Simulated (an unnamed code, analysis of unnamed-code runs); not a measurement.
# F_O in SiO2 (P3_121), charge 0, part 2 of 2

How does the lattice of SiO2 (P3_121) respond to F_O at charge 0, and which states lie at the filling edge? The model is a cell of 72 host atoms with 1 O taken out and 1 F put in.

unnamed code; plane-wave PAW DFT, PBE; relaxation and single points of a defect supercell.

So far. Step 2 (Relaxation, PBE): Among the bonds that opened: Si30–F14 1.63 to 2.60 Å.

### Step 3. Levels and charges at this geometry

Level of this step: plane-wave PAW DFT, PBE; single point of a neutral defect supercell on the structure relaxed with PBE; PAW set soft_1 (unnamed code).

This run also reports how far each state near the gap is spread, and the spin density at the nuclei.

q0_M1.point/input.yaml

```yaml
crystal:
  checkpoint: "../q0_M1.relax_smeared.run"
  host: checkpoint
basis:
  ecutwfc: 420
  xc_grid: 2
hamiltonian:
  xc: pbe
  pseudopotentials: { kind: paw, paw: { folder: soft_1 } }
kpoints:
  mp_grid: { grid: [1, 1, 1] }
magnetization:
  spin_polarized: true
  initial_magnetization: 1
  spin_locking: { lock_magnetization: hard }
scf:
  occupations: { method: fermi_dirac, width: 0.01 }
  max_iter: 80
output:
  forces: true
  eigenvalues: true
  charged_corrections:
    epsilon: [2.49, 2.49, 2.52]
    static_epsilon: [4.64, 4.64, 4.86]
    defect_position: [0.292776, 0.420713, 0.563902]
  eigenstates: { localisation: true }
  populations: true
  efg: {}
  band_densities: [{ bands: [v1, v1] }, { bands: [c1, c1] }]
  write_density: true
  write_potential: true
  volumetric_format: npy
checkpoint:
  read: "../q0_M1.relax_smeared.run"
  write: "../q0_M1.point.run"
  compress: false
  write_wavefunctions: false
  write_every: 100000
```

Run with:

```sh
$ dft run input.yaml --threads 4 --pin off --max-ram 7536MiB --backend cpu --events-out ev --progress --plain --runs-dir out
```

Numbers of over 12 decimals in the logs are rounded to 6 here.

Output:

```text
[...]
crystal.checkpoint: the structure is that of <dir>, a `relax` run, at its step 15: its result, under pbe at a charge of 0 e; 72 atoms read, 0 with a starting moment; crystal.structure_sha256 for this input is
[...]
Crystal: 72 atoms, lattice volume = 962.188 Å³
Basis set: ecut = 420 eV, 18793 PW (Γ), exchange–correlation on 144×144×150 points (8 copies of the dense FFT grid, shifted against one another)
Bands: 265, of which v1, the nominal top of the filled ones, is band 193 counted from 1 (192 counted from 0)
Symmetry: 1 space group operations
[...]
k-points: 1
[...]
Starting moments: Σ|m| = 1 μB on 72 of 72 sites; this step starts from the density that it was given
[...]
SCF iter   1: F=—  HF=-42815.874749 eV  |F-HF|=—  |Δ(HF+E_count)|=         —  Δρ=1.03e-6 (↑1.03e-6 ↓9.51e-7)  dr2=3.20e-8  dr2_m=2.21e-10  M=1.000 μB ∫|m|=1.036 μB  β_m=0.30  ethr=2.62e-11  ⟨swp⟩=3.5  Hψ=1261  notcnv=0
[...]
SCF iter   2: F=-42815.874749 eV  HF=-42815.874749 eV  |F-HF|=2.15e-9  |Δ(HF+E_count)|=  2.33e-10  Δρ=6.70e-7 (↑6.70e-7 ↓6.33e-7)  dr2=1.49e-8  dr2_m=1.24e-10  M=1.000 μB ∫|m|=1.036 μB  ethr=8.32e-12  ⟨swp⟩=8.0  Hψ=2867  notcnv=0
SCF 1 converged in 2 iterations: F = -42815.874749 eV  dr2 = 1.49e-8
[...]
SCF converged after 2 iterations
Magnetization: 1.0000 μB (193.0000 up, 192.0000 down)
Absolute magnetization: 1.0376 μB (∫|ρ↑−ρ↓|, with the PAW one-centre terms)
[...]
Per-site moments (μB) at R_I (Å): [(4.709908758663009e-6, 0.671048), (3.9906287578031504e-5, 0.670975), (3.426285747869265e-5, 0.666795), [... 69 left out ...]
Free energy (F): -42815.874749 eV
[...]
Internal energy: -42815.874749 eV  (E = F + TS)
E sigma→0 (E₀):  -42815.874749 eV
Fermi energy:    5.900859 (↑ 6.440586, ↓ 4.353252) eV
[...]
--- Forces (eV/Å), atoms counted from 1 ---
  atom   1  Si    -0.00047291     0.00055503     0.00038396
  atom   2  Si    -0.00174387    -0.00063368    -0.00262262
  [... 1 atom left out ...]
  atom   4  O     -0.00056806     0.00230340     0.00364405
  [... 4 atoms left out ...]
  atom   9  O     -0.00197988     0.00075218     0.00095511
  atom  10  Si     0.00363658    -0.00285559    -0.00194567
  [... 3 atoms left out ...]
  atom  14  F     -0.00447230     0.00165642     0.00415504
  atom  15  O     -0.00076075    -0.00040427    -0.00416628
  atom  16  O     -0.00162836     0.00417520    -0.00132431
  [... 13 atoms left out ...]
  atom  30  Si    -0.00270920     0.00927263     0.00984865
  [... 3 atoms left out ...]
  atom  34  O      0.00323214    -0.00637778    -0.00265033
  atom  35  O      0.00183179    -0.00525163    -0.00631431
  [... 9 atoms left out ...]
  atom  45  O      0.00123166     0.00117272     0.00147808
  [... 27 atoms left out ...]
  max |Σ_I F_I| component: 6.48e-5 eV/Å
--- PAW observables at the nuclei: V_zz in 10²¹ V/m², potentials from the cell's mean, atoms counted from 1 ---
  [... 6 lines on atoms farther from the defect left out ...]
  atom   4  O  V_zz =   +10.258725   η = 0.1810   by run symmetry: allowed
            electrostatic potential = -618.446994 V   contact ρ = 2157.178730 e/Å³   contact ρ_s (e/Å³): all electrons +0.042048, valence +0.045000
  [... 8 lines on atoms farther from the defect left out ...]
  atom   9  O  V_zz =    +9.660578   η = 0.2307   by run symmetry: allowed
[...]
atom  10  Si V_zz =    +2.196353   η = 0.1530   by run symmetry: allowed
[...]
atom  14  F  V_zz =   +11.839208   η = 0.1014   by run symmetry: allowed
[...]
atom  15  O  V_zz =    +8.683705   η = 0.3309   by run symmetry: allowed
[...]
atom  16  O  V_zz =    +9.767519   η = 0.2447   by run symmetry: allowed
[...]
atom  30  Si V_zz =    +1.759536   η = 0.7677   by run symmetry: allowed
[...]
atom  34  O  V_zz =    +9.294778   η = 0.3182   by run symmetry: allowed
[...]
atom  35  O  V_zz =    +9.781622   η = 0.1301   by run symmetry: allowed
[...]
atom  45  O  V_zz =    +9.579277   η = 0.2377   by run symmetry: allowed
[...]
--- Band table (eV) ---
[...]
--- Löwdin populations: 72 sites ---
  site symbol       q [e]    m [muB]
     0     Si      2.2711     0.0005
     1     Si      2.2684     0.0008
  [... 1 atom left out ...]
     3      O      6.7525     0.0028
  [... 4 atoms left out ...]
     8      O      6.7621     0.0010
     9     Si      2.2229     0.0147
  [... 3 atoms left out ...]
    13      F      7.4301     0.0359
    14      O      6.7336     0.0783
    15      O      6.7486     0.0030
  [... 13 atoms left out ...]
    29     Si      2.6803     0.6732
  [... 3 atoms left out ...]
    33      O      6.7395     0.0555
    34      O      6.7442     0.0366
  [... 9 atoms left out ...]
    44      O      6.7545     0.0021
  [... 27 atoms left out ...]
  spilling = 0.013539 (of n_electrons = 385.000000)
--- Band densities, each state counted as filled ---
  window                                       electrons  max residual (eV)  cut levels
  bands: [v1, v1]                    1.000000 + 1.000000             4.6e-5           0
  bands: [c1, c1]                    1.000000 + 1.000000             3.1e-5           0
```

Elapsed: 16 s, on 4 threads of Arm Neoverse V2, shared host; peak memory 1.6 GiB; 62 s of CPU time.

States next to the filling edge at the first k-point, on the run's own zero (eigenstates.tsv). The participation number counts the atoms that a state is spread over, of 72; bands count from 0.

| spin | band | energy (eV) | occupation | participation | largest share on | share |
| --- | --- | --- | --- | --- | --- | --- |
| down | 186 | 1.792 | 1.00 | 22.6 | O41 | 0.09 |
| down | 187 | 1.829 | 1.00 | 38.8 | O36 | 0.06 |
| down | 188 | 1.865 | 1.00 | 32.0 | O67 | 0.06 |
| down | 189 | 1.913 | 1.00 | 31.7 | O58 | 0.08 |
| down | 190 | 1.919 | 1.00 | 29.5 | O70 | 0.07 |
| down | 191 | 1.993 | 1.00 | 36.1 | O8 | 0.06 |
| down | 192 | 6.713 | 0.00 | 5.2 | Si30 | 0.40 |
| down | 193 | 7.954 | 0.00 | 44.0 | Si30 | 0.10 |
| down | 194 | 9.454 | 0.00 | 58.3 | O4 | 0.04 |
| down | 195 | 9.622 | 0.00 | 52.0 | O50 | 0.04 |
| down | 196 | 9.726 | 0.00 | 58.0 | O27 | 0.03 |
| up | 187 | 1.825 | 1.00 | 39.3 | O36 | 0.05 |
| up | 188 | 1.862 | 1.00 | 31.1 | O67 | 0.07 |
| up | 189 | 1.909 | 1.00 | 31.5 | O58 | 0.08 |
| up | 190 | 1.915 | 1.00 | 28.7 | O70 | 0.07 |
| up | 191 | 1.984 | 1.00 | 36.8 | O8 | 0.06 |
| up | 192 | 5.088 | 1.00 | 3.5 | Si30 | 0.50 |
| up | 193 | 7.793 | 0.00 | 68.3 | Si30 | 0.02 |
| up | 194 | 9.409 | 0.00 | 54.9 | Si30 | 0.04 |
| up | 195 | 9.599 | 0.00 | 55.3 | O16 | 0.04 |
| up | 196 | 9.668 | 0.00 | 52.6 | Si30 | 0.04 |
| up | 197 | 9.820 | 0.00 | 50.8 | Si12 | 0.04 |

Under PBE at the zone centre alone, the highest filled state is spin up, spread over 3 of 72 atoms, and the lowest empty one, 1.63 eV above it, is spin down, spread over 5 of 72 atoms.

Valence electrons by atom (Löwdin), nearest atoms first, with the excess over far atoms of the same element, which can also hold differences between inequivalent host sites (the log counts sites from 0):

| atom | distance from the centre (Å) | electrons | excess |
| --- | --- | --- | --- |
| F14 | 0.80 | 7.430 | - |
| Si10 | 1.85 | 2.223 | -0.049 |
| Si30 | 1.87 | 2.680 | 0.409 |
| O16 | 2.55 | 6.749 | -0.007 |
| O35 | 2.67 | 6.744 | -0.012 |
| O4 | 2.72 | 6.752 | -0.003 |
| O34 | 2.86 | 6.740 | -0.016 |
| O15 | 3.06 | 6.734 | -0.022 |

The largest moments in the atoms' spheres: Si30 0.11, O15 0.07, O34 0.05, F14 0.05, O35 0.04, O54 0.00 μB.

Contact couplings A = (2/3) μ0 ge μB gN μN ρs / (2S h), for each element's most abundant magnetic isotope:

| atom | isotope | distance from the centre (Å) | contact spin density (e/Å³) | A (MHz) |
| --- | --- | --- | --- | --- |
| Si30 | 29Si | 1.87 | 9.79 | -1289.7 |
| F14 | 19F | 0.80 | 1.14 | 710.3 |
| O35 | 17O | 2.67 | 1.13 | -101.2 |
| O15 | 17O | 3.06 | 0.898 | -80.7 |
| O34 | 17O | 2.86 | 0.783 | -70.3 |
| Si65 | 29Si | 4.08 | 0.270 | -35.6 |
| O16 | 17O | 2.55 | 0.161 | -14.4 |
| O32 | 17O | 4.93 | 0.0801 | -7.2 |
| O45 | 17O | 3.42 | 0.0779 | -7.0 |
| O54 | 17O | 5.45 | 0.0737 | -6.6 |

Spin density in the bc plane at fractional x = 0.293, through the centre, with atoms of Si and O within 0.45 Å of it.

Ten even steps from '_' (0.00 e/Å³) to '@' (0.16 e/Å³), each cell a mean:
```
________________________________________________________
________________________________________________________
________________________________________________________
________________________________________________________
________________________________________________________
________________________________________________________
______________________......____________________________
______________________::==**==..________________________
______________________::++@@@@++..______________________
________________________::++**++..______________________
__________________________..::..________________________
______________________..________________________________
________________________________________________________
________________________________________________________
________________________________________________________
________________________________________________________
________________________________________________________
________________________________________________________
________________________________________________________
________________________________________________________
________________________________________________________
________________________________________________________
________________________________________________________
________________________________________________________
```
Columns run along b (10.0 Å), rows up along c (11.0 Å). Atoms in or near the plane, at fractional coordinates: Si at (0.27, 0.00), Si at (0.00, 0.16), O at (0.43, 0.06), Si at (0.25, 0.49), Si at (0.76, 0.99), O at (0.92, 0.05), Si at (0.76, 0.51), O at (0.93, 0.56).

Electrostatic potential energy in the bc plane at fractional x = 0.293, through the centre, with atoms of Si and O within 0.45 Å of it. With pseudopotentials it is smooth inside the atoms' cores, unlike the true potential.

Ten even steps from '0' (-33 eV) to '9' (9 eV), each cell a mean:
```
9999872011589999998620016899
9999986445799999999864468999
9999999888999999999988889999
9999999999999999999999999999
8789999999999986899999999999
6478999999999863589999999998
3357999999998753579999999986
0016899999998631378999999974
1036889999999754578999999865
6678878889999988889887776101
7899864346768999999851133001
9999730203426999998720104436
9999721313779999999730016899
9999862126899999999875568999
9999988778999999999999899999
9999999999999999999999999999
9999999999999987899999999999
8889999999999874699999999998
4468999999998633589999999986
0026899999997300268999999872
0026889999986410278999999873
4468767778600256788888887324
7889875213200178998853353001
9999871120433699998620014115
```
Columns run along b (10.0 Å; values clipped at the 3rd and 97th percentile), rows up along c (11.0 Å). Atoms in or near the plane, at fractional coordinates: Si at (0.27, 0.00), Si at (0.00, 0.16), O at (0.43, 0.06), Si at (0.25, 0.49), Si at (0.76, 0.99), O at (0.92, 0.05), Si at (0.76, 0.51), O at (0.93, 0.56).

Valence density in the bc plane at fractional x = 0.293, through the centre, with atoms of Si and O within 0.45 Å of it. It is the smooth field of the valence electrons, not physical close to the nuclei.

Ten steps, logarithmic in the rise over the least value, from '_' (0.0 e/Å³) to '@' (7.2 e/Å³), each cell a mean:
```
..______..----------------::..______::--====----======--
________..::------::::....__________..--====--::::......
________....::::::....________....__..::::::::....______
::--::....__......________..::----::..........________..
++++==--..______________..--++**++--..______________..--
****++--::______________::==**##**==::..____________::==
++++++--::..____________::--++**++--::..__________..::--
------------::..______..::----==------::::..____..::----
==----==++++==::..__....::----------====--::..::--==++++
++----==++++++--::::::--::::::::::--======----==**%%@@##
++--::--==++==----==++**++--......::::--==----==##@@@@%%
--....::------::--++**##**--..____..::------::==++####**
..__..::------::--==++++==::________::--====----------::
____..::--==--------::::..__________..--------::......__
______..::::::::::....______________....::::::..________
________..........________..::--::....__....____________
::::....________________..--==++++--..______________....
====--::________________..--++****==::______________..--
++====::....__________..::--++++++--::..__________..::--
====--------::..____..::------------::::..________..::--
--::--==++++==::..::--++++++==----======--::....::--====
==----==++**++----==**%%@@##++----====++==--::--++####**
++::::--==++==----++##@@@@%%++::::::--====----==##@@@@%%
==......::----::::==**####**--......::------::==**%%%%**
```
Columns run along b (10.0 Å), rows up along c (11.0 Å). Atoms in or near the plane, at fractional coordinates: Si at (0.27, 0.00), Si at (0.00, 0.16), O at (0.43, 0.06), Si at (0.25, 0.49), Si at (0.76, 0.99), O at (0.92, 0.05), Si at (0.76, 0.51), O at (0.93, 0.56).

From the caveats of place-levels on the PBE run of this state at the zone centre alone, each cut to its opening words:

- charge 0 (1 μB): its only k-point is the zone centre, where a defect's energies can be off by tenths of an eV or more
- charge 0 (1 μB): its displacements don't fall off away from the defect: farther atoms stand 0.063 Å off the host's places
- charge 0 (1 μB): flagged: stability check not made

### Step 4. Summary of results

```json
{
  "charge": "0",
  "total moment": "1.00 μB, locked in the input",
  "energy gained in the first finished relaxation of this state as set up": "4.81 eV, from the randomly displaced start",
  "largest displacement from the ideal sites": "0.80 Å",
  "neighbours of F14": "Si 1.61, O 2.48, Si 2.60, O 2.63, O 2.70, O 3.04 Å",
  "move of F14 off its site": "0.80 Å",
  "highest filled state at the first k-point": "spin up, spread over 3 of 72 atoms",
  "lowest empty state at the first k-point": "1.63 eV above it, spin down, spread over 5 of 72 atoms",
  "largest contact hyperfine coupling": "-1290 MHz (29Si, Si30)"
}
```

**Reading.** At charge 0 the cell relaxes by 4.81 eV from its start (a figure that depends in part on that start) in its first finished relaxation; after the last one (PBE) atoms stand up to 0.80 Å from the ideal sites; at the first k-point the highest filled state is spread over 3 of 72 atoms and the lowest empty one lies 1.63 eV above it. place-levels (PBE) holds charge 0 at 1 μB, and puts (+1/0) at 4.19 eV above the valence top, with a gap of 5.68 eV. The energy fell by 4.815 eV from the randomly displaced start; against the sites as typed, F14 ends farthest off, by 0.80 Å, once the mean shift is taken out. F14 ends 0.80 Å from where it was put, so the defect's name tells the start alone. Keep in mind: sampling at the zone centre alone can move energies of charged and open-shell states by tenths of an eV or more in cells of this size; PBE makes the gap too small and tends to spread out bound carriers.

[Logs are printed without paths, hosts, clocks, repeated set-up lines and the standing remarks that a program may print on its own settings, such as how far it seeks lower states.]

[Hosts, paths, dates, database ids (printed as entryN), source tags and the programs' standing remarks are cut or masked in the printed files.]

[A defect's name tells the site on which it was built; relaxed atoms can leave that site.]

[For some hosts the program warned that the k-mesh of the response run may be too coarse for force constants and the static dielectric constant; such warnings are not shown here.]
